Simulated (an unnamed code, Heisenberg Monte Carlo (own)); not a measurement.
**From J_ij to an ordering temperature, by hand: NiO**

Given the computed couplings of NiO, work out by hand what they imply, and check the program's own numbers.

Program: the unnamed code. Level of theory: PBEsol with U = 6 eV on Ni d; plane-wave spin-polarised DFT, collinear, default PAW files, exchange couplings from one run's states. Results are calculated unless marked as measured.

**Measured values to reproduce.**

“On the Elastic Anisotropy of the Entropy-Stabilized Oxide (Mg, Co, Ni, Cu, Zn)O” (2020, arxiv:2004.06613) quotes from earlier work for NiO, rock salt (literature value): ordering temperature (Neel temperature) 525 K [literature value quoted in the paper's theory part].

In doubt: couplings from runs with rigid moments are approximate, which bears on exchange couplings and what follows from them.

### 1. Set-up

It takes space group Fm-3m (No. 225, cubic). Conventional cell: a = 4.172 Å, b = 4.172 Å, c = 4.172 Å, α = 90.00°, β = 90.00°, γ = 90.00°. Nearest to Ni lie 6 O at 2.09 Å. Nearest to O lie 6 Ni at 2.09 Å. Farther neighbours and most contacts between anions are not listed.

### 2. Given

The input, input.yaml:

```yaml
crystal:
  lattice:
    - [0.0, 2.0859016414, 2.0859016414]
    - [2.0859016414, 0.0, 2.0859016414]
    - [4.1718032828, 4.1718032828, 0.0]
  atoms:
    - { symbol: Ni, position: [0.0, 0.0, 0.0], spin: 1.6 }
    - { symbol: Ni, position: [0.0, 0.0, 0.5], spin: -1.6 }
    - { symbol: O, position: [0.5, 0.5, 0.25] }
    - { symbol: O, position: [0.5, 0.5, 0.75] }
magnetization:
  spin_polarized: true
kpoints:
  mp_grid: { grid: [12, 12, 6] }
  band_path:
    path:
      - [0.0, 0.0, 0.0]
      - [0.0, 0.0, -0.5]
      - [0.3125, 0.625, 0.125]
      - [0.3125, 0.6875, 0.5]
      - [0.5, 0.5, 0.5]
      - [0.0, 0.0, 0.0]
      - [0.34375, 0.6875, 0.6875]
    npoints: 11
hamiltonian:
  xc: pbesol
  hubbard:
    sites: [{ species: Ni, l: d, u_eff: 6.0, starting_ns: occupation_matrices }]
scf:
  occupations: { method: fermi_dirac, width: 0.1 }
  lower_state_search: "off"
output:
  write_bands: true
  eigenstates:
    nscf_kmesh: { grid: [14, 14, 7] }
    top_band: c36
    exchange_couplings: { magnetic: [{ species: Ni }] }
checkpoint:
  read: ground.run
```

Started as:

```console
dft run input.yaml --threads 4 --pin off --max-ram 8192MiB --backend cpu --events-out ev --progress --plain --runs-dir out
```

Numbers of over 12 decimals in the logs are rounded to 6 here.

What it wrote:

```text
[...]
k-point 1 ↑: bands = [... 20 lower, 11.6258, 11.6258, 12.4527, 12.4527, 16.5712, 16.9439, 16.9439, 19.8697, ... 3 higher]
  k-point 2 ↑: bands = [... 20 lower, 11.3934, 11.3934, 12.8181, 12.8181, 16.8291, 16.8291, 17.6946, 19.6018, ... 3 higher]
  k-point 97 ↓: bands = [... 20 lower, 10.8721, 11.0603, 11.7397, 12.0372, 16.7830, 16.9439, 23.1131, 23.2935, ... 3 higher]
Occupation matrices written to <dir>
[key lines of the parts left out:]
SCF converged after 16 iterations
Magnetization: -0.0000 μB (24.0000 up, 24.0000 down)
Free energy (F): -12726.643435 eV
Fermi energy:    14.531730 eV
```

The job ended after 8.9 min (4 threads of Intel Xeon Platinum 8259CL at 2.50GHz (Skylake/Cascade Lake), shared host; peak memory 1.7 GiB; 35 min of CPU time).

This run about the antiferromagnetic state, at constrained moments, gave the couplings below. The convention is E = −Σ J_ij e_i·e_j over ordered pairs of unit vectors, so every pair counts twice and J > 0 favours parallel moments. The Ni atoms that carry the moments see the same couplings, so one of them stands for all; s is +1 for neighbours whose moment is parallel in this state and −1 for opposed ones.

```
distance (Å)  neighbours z   s  J (meV)
        2.95             6  +1    0.695
        2.95             6  -1    0.551
        4.17             6  -1    -9.07
        5.11            12  +1   0.0124
        5.11            12  -1   0.0145
        5.90            12  +1   -0.243
        6.60            12  +1  -0.0201
        6.60            12  -1  -0.0142
```

Shells beyond 6.60 Å are left out: from this cut on the running sum stays, over the next shells, within 2.5 % of the sum out to 8.8 Å, so closeness to the program's value is partly built in; the exercise shows the formula.

### 3. The molecular field

In mean field each spin sees h = 2 J₀ m along its own direction, with J₀ = Σ z s J (the 2 comes from counting each pair twice). For classical unit spins m = coth x − 1/x with x = h/k_BT, which is x/3 for small x, so order sets in at k_BT = 2 J₀/3.

| distance (Å) | z × s × J | term (meV) | running J₀ (meV) | 2 J₀/3k_B (K) |
| --- | --- | --- | --- | --- |
| 2.95 | 6 × (+1) × (0.695) | 4.17 | 4.17 | 32.3 |
| 2.95 | 6 × (-1) × (0.551) | -3.31 | 0.864 | 6.68 |
| 4.17 | 6 × (-1) × (-9.07) | 54.4 | 55.3 | 428 |
| 5.11 | 12 × (+1) × (0.0124) | 0.149 | 55.4 | 429 |
| 5.11 | 12 × (-1) × (0.0145) | -0.174 | 55.3 | 428 |
| 5.90 | 12 × (+1) × (-0.243) | -2.92 | 52.3 | 405 |
| 6.60 | 12 × (+1) × (-0.0201) | -0.241 | 52.1 | 403 |
| 6.60 | 12 × (-1) × (-0.0142) | 0.170 | 52.3 | 404 |

With k_B = 0.08617 meV/K: T = 2 × 52.27 / (3 × 0.08617) = 404 K. The program, summing all shells, gives 413 K.

### 4. A check against total energies

The energy of a collinear order is −Σ z s J a spin, with the signs s of that order. Summed by program over every pair out to 8.8 Å, against the free energies of self-consistent runs at a smearing of 0.1 eV (meV a magnetic atom, above «antiferro q=(0,0,1/2) +−»; q in fractions of the reciprocal vectors of the smallest cell):

| typed order | from the couplings | self-consistent | largest moment (μB) |
| --- | --- | --- | --- |
| ferro + | 103 | 114 | 1.71 |
| antiferro q=(0,1/2,1/2) +− | 112 | 127 | 1.71 |

### 5. Results

- J₀ from the table: 52.3 meV
- mean-field temperature by hand: 404 K
- mean-field temperature of the program: 413 K

**Reading.** The table gives J₀ = 52.3 meV and a mean-field temperature of 404 K, 2.2 % from the program's value. Summed by distance, the neighbours at 4.17 Å support the order most, with 54.4 meV. The negative terms, 4 of 8, work against the order and lower J₀ by 6.64 meV together. The couplings miss the energies of the other orders by up to 11 %; leaving out the last 1 Å of pairs moves the sums by up to 0.156 meV. Fluctuations lower the estimate: 279 K by Monte Carlo (own code), smoothed heat-capacity peak, against 413 K in mean field. Possible causes of the miss against experiment: the U used is a customary value (see the range over U); classical spins order lower than quantum ones.

What this leaves open: The temperatures are classical; the common factor (S+1)/S = 2 would raise each of them, so which level comes nearest to experiment can rest on a cancellation. On simple test lattices, Monte Carlo cells of this size put the heat-capacity peak about 5 % under the transition. Couplings at another state differ pair by pair by 31 % of their summed size (both at rigid moments); this tests the other formula, not the couplings tabled. In sibling runs with other settings (the Hubbard U, the kind of rotation and the functional; 1 of 5 at rigid moments) the mean-field temperature, where this order stays the lowest by its couplings, runs from 284 to 812 K. This exercise is set only for crystals whose listed pairs give the program's mean-field value within 4 %, so that agreement is no test of the method. Temperatures are for classical spins of fixed length. The cell is a database entry; whether it is the phase that this substance takes at low temperature was not checked, so the results belong to this structure alone. The program's own search for lower states was off in the run that this rests on.

Computed beside measured:

```
                quantity  measured  mean field, by hand  Monte Carlo (own code), smoothed heat-capacity peak
ordering temperature (K)       525        404 (-23.0 %)                                        279 (-46.9 %)
```

Measured values from arxiv:2004.06613 (2020).

**Verdict.** For the ordering temperature, of the levels listed nearest comes mean field, by hand (-23.0 %) and farthest Monte Carlo (own code), smoothed heat-capacity peak (-46.9 %). No cell relaxation is part of this session.

[Logs and program files are shortened in this print: banners, set-up blocks, solver, clock and traceback lines can be left out without a mark of their own.]

[Logs are printed without paths, hosts, clocks, repeated set-up lines and the standing remarks that a program may print on its own settings, such as how far it seeks lower states.]

[Hosts, paths, dates, database ids (printed as entryN), source tags and the programs' standing remarks are cut or masked in the printed files.]

[Where a cell is said to come from a database of computed structures, the database is the Materials Project.]
